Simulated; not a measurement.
**AlN: second-harmonic generation and kin**

Aim: the second-order susceptibility of AlN, which has no centre of inversion. The cell comes from an older database entry, whose edges can differ from later determinations, mostly by under a per cent.

Method: DFT, PBE, plane-wave PAW, default files, scalar-relativistic, independent-particle optical response without local fields.

This is a report of a sequence of runs, with most program output left out.

The database entry behind the starting cell differs from later determinations by our own check (inner coordinate u about 0.002 short), so it need not match the best structure at ambient conditions.

## 1. The structure

It takes space group P6_3mc (No. 186, hexagonal). Conventional cell: a = 3.113 Å, b = 3.113 Å, c = 4.981 Å, α = 90.00°, β = 90.00°, γ = 120.00°. Nearest to Al lie 4 N at 1.89 Å. Nearest to N lie 4 Al at 1.89 Å. Farther neighbours and most contacts between anions are not listed.

## 2. Ground state and bands

The self-consistent density comes first; it also tells whether there is a gap, which decides the occupations and the need for a Drude term.

This step: DFT, PBE, plane-wave PAW, default files, scalar-relativistic, ground state.

Input file input.yaml:

```yaml
crystal:
  lattice:
    - [3.113, 0.0, 0.0]
    - [-1.5565, 2.695937082, 0.0]
    - [0.0, 0.0, 4.981]
  atoms:
    - { symbol: Al, position: [0.6666666667, 0.3333333333, 0.5] }
    - { symbol: Al, position: [0.3333333333, 0.6666666667, 0.0] }
    - { symbol: "N", position: [0.6666666667, 0.3333333333, 0.88] }
    - { symbol: "N", position: [0.3333333333, 0.6666666667, 0.38] }
kpoints:
  mp_grid: { grid: [8, 8, 5] }
  band_path:
    path:
      - [[0.0, 0.0, 0.0], [0.5, 0.0, 0.0], [0.33333333, 0.33333333, 0.0], [0.0, 0.0, 0.0], [0.0, 0.0, 0.5], [0.5, 0.0, 0.5], [0.33333333, 0.33333333, 0.5], [0.0, 0.0, 0.5]]
      - [[0.5, 0.0, 0.5], [0.5, 0.0, 0.0]]
      - [[0.33333333, 0.33333333, 0.0], [0.33333333, 0.33333333, 0.5]]
    npoints: 6
scf:
  occupations: { method: fermi_dirac, width: 0.05 }
  n_extra_bands: 8
hamiltonian:
  xc: pbe
  pseudopotentials: { kind: paw }
output:
  forces: true
  stress: true
  populations: true
  write_bands: true
  write_density: true
  write_potential: true
  elf: true
  volumetric_format: npy
```

Command:

```sh
$ dft run input.yaml --threads 4 --pin off --max-ram 8192MiB --backend cpu --events-out ev --progress --plain --runs-dir out
```

The job ended after 0.77 s (4 threads of Intel Xeon Platinum 8375C at 2.90GHz (Ice Lake), shared host; peak memory 0.57 GiB; 2.5 s of CPU time).

Numbers from this step:

| Property | Result |
| --- | --- |
| free energy | -1848.4975 eV |
| Fermi energy | 9.246 eV |
| gap by band count | 4.213 eV |
| electrons | 16 |
| symmetry operations | 12 |
| pressure | 3.722 GPa |
| gap on the k-mesh | 4.213 eV |
| volume | 41.80 Å³ |
| gap on the path | 4.213 eV |
| least direct gap on the path | 4.213 eV |

There is a gap, 4.21 eV on the path. The cell is left with a pressure of 3.7 GPa and forces up to 0.13 eV/Å, as it stands unrelaxed at this level.

## 3. Spectrum

The spectrum is a sum over vertical transitions between filled and empty bands at the fixed density, so many empty bands are needed.

This step: DFT, PBE, plane-wave PAW, default files, scalar-relativistic, independent-particle optical response without local fields.

input.yaml, the sections that differ from step 2:

```yaml
kpoints:
  mp_grid: { grid: [8, 8, 5] }
scf:
  occupations: { method: fixed }
output:
  optics:
    e_range: [0, 20]
    de: 0.05
    sigma: 0.1
    nscf_kmesh: { grid: [9, 9, 5] }
    bands: { spectra_wanted_up_to: 20 }
# crystal, hamiltonian: as in step 2
```

Wall time 11 s (4 threads); peak memory 0.81 GiB.

This step gave:

| Property | Result |
| --- | --- |
| electronic dielectric constant ε∞, mean over x, y and z (by symmetry where fewer were run) | 4.651 |
| absorption onset, first axis (α over 10⁴ cm⁻¹, or the direct gap if that lies higher) | 4.380 eV |
| main peak of Im epsilon, first axis | 7.958 eV |
| least direct gap on the mesh | 4.213 eV |
| bands summed | 30 |
| spectra valid up to | 29.34 eV |
| program's estimate of the k-sum error in Im epsilon | 0.05 % |
| electrons in the f-sum | 12.31 |

The Im ε has structure finer than the step of the table below, so its rows give means over 1 eV, whole bins alone (the curve runs from 0 to 20 eV). Peaks (eV: height): E ∥ x or y 8.0: 10.0, 10.8: 7.47, 11.8: 6.01; E ∥ z 6.7: 10.2, 7.5: 10.1, 9.9: 7.65, 10.6: 6.34, 11.8: 7.90.

Table of Im ε by photon energy; means over each step:

```tsv
photon energy (eV)	E ∥ x or y	E ∥ z
3	0	0
4	0.0333	0.114
5	0.777	0.884
6	2.27	3.82
7	6.69	9.43
8	8.57	5.68
9	5.43	4.34
10	4.37	6.13
11	5.48	4.54
12	5.56	6.03
13	4.57	4.11
14	2.94	2.48
15	1.79	1.95
16	1.20	1.20
17	0.890	0.885
18	0.476	0.460
19	0.411	0.421
```

## 4. Second-order susceptibility

Perturbation theory gives the static χ(2) as a third derivative of the energy, with local fields and without empty bands; it vanishes with a centre of inversion.

This step: DFT, PBE, plane-wave PAW, default files, scalar-relativistic, static second-order response by perturbation theory.

Edit input.yaml of step 3 so:

```diff
@@ -17,8 +17,3 @@
   pseudopotentials: { kind: paw }
-output:
-  optics:
-    e_range: [0, 20]
-    de: 0.05
-    sigma: 0.1
-    nscf_kmesh: { grid: [9, 9, 5] }
-    bands: { spectra_wanted_up_to: 20 }
+dielectric:
+  raman: true
```

Wall time 74 s (4 threads); peak memory 1.8 GiB; 4.7 min of CPU time.

This step gave:

- largest chi(2) component at low energy: 8.084 pm/V

Static second-order susceptibility; symmetry ties some of these components together. Chi2, by row:

```tsv
component	χ(2) (pm/V)	d (pm/V)
xxz	-0.1	-0.05
yyz	-0.1	-0.05
zzz	-8.08	-4.04
```

## 5. What came out

```json
{
 "gap on the path": "4.21 eV",
 "least direct gap on the path": "4.21 eV",
 "electronic dielectric constant ε∞, mean over x, y and z (by symmetry where fewer were run) (independent particles)": "4.65",
 "absorption onset, first axis (α over 10⁴ cm⁻¹, or the direct gap if that lies higher)": "4.38 eV",
 "main peak of Im epsilon, first axis": "7.96 eV",
 "largest chi(2) component at low energy (second-order susceptibility)": "8.08 pm/V"
}
```

The largest component at low energy is 8.08 pm/V. In the base spectrum excitons and phonon-assisted transitions are missing, and so are local fields; PBE gaps are as a rule too small, which pulls the onset down and ε∞ up. In the base run ε includes the program's bounded estimate of what the bands above those summed add.

[Logs are printed without paths, hosts, clocks, repeated set-up lines and the standing remarks that a program may print on its own settings, such as how far it seeks lower states.]

[Hosts, paths, dates, database ids (printed as entryN), source tags and the programs' standing remarks are cut or masked in the printed files.]
